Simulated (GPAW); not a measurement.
Planning a run of GPAW 26.7.0 on CuI (Marshite). The input:

```python
import json
import numpy as np
from gpaw.mpi import world
from gpaw.response.g0w0 import G0W0

gw = G0W0('full.gpw',
    filename='gw',
    kpts=[0],
    bands=(7, 11),
    ecut=90,
    nbands=108,
    integrate_gamma='WS',
    ppa=True,
    xc='rALDA',
    fxc_mode='GWG')
gw.calculate()
res = {mode: {k: v for k, v in r.items() if k != 'sigma_eskwn'}
       for mode, r in gw.all_results.items()}

if world.rank == 0:
    with open('result.json', 'w') as f:
        json.dump(res, f, default=lambda x: x.tolist())
```

The database entry behind the starting cell differs from later determinations by our own check (about 0.15 % long (mineral sample)), so it need not match the best structure at ambient conditions.

```sh
mpirun -n 8 gpaw python run.py
```

The stored states that it reads are on a 4×4×4 mesh. It takes space group F-43m (No. 216, cubic). The conventional cell has a = 6.063 Å, b = 6.063 Å, c = 6.063 Å, α = 90.00°, β = 90.00°, γ = 90.00°. Nearest to Cu lie 4 I at 2.63 Å. Nearest to I lie 4 Cu at 2.63 Å. Farther neighbours and most contacts between anions are not listed.

How long will it take on 8 MPI ranks of Intel Xeon Platinum 8488C (Sapphire Rapids), shared host, and how much memory?

It took 54 s; on shared hardware allow 27 s to 1.8 min. Peak host memory was 4.9 GiB.

The screening grows as filled bands × empty bands × pairs of k points, times the square of the screening basis for the matrix.

[Paths, hosts, dates, memory and timing lines, banners, echoed tables and standing remarks are left out of the program output.]

[Logs are printed without paths, hosts, clocks, repeated set-up lines and the standing remarks that a program may print on its own settings, such as how far it seeks lower states.]

[Runs of the session that timed out or met a known fault of the program may be left out.]

[Hosts, paths, dates, database ids (printed as entryN), source tags and the programs' standing remarks are cut or masked in the printed files.]
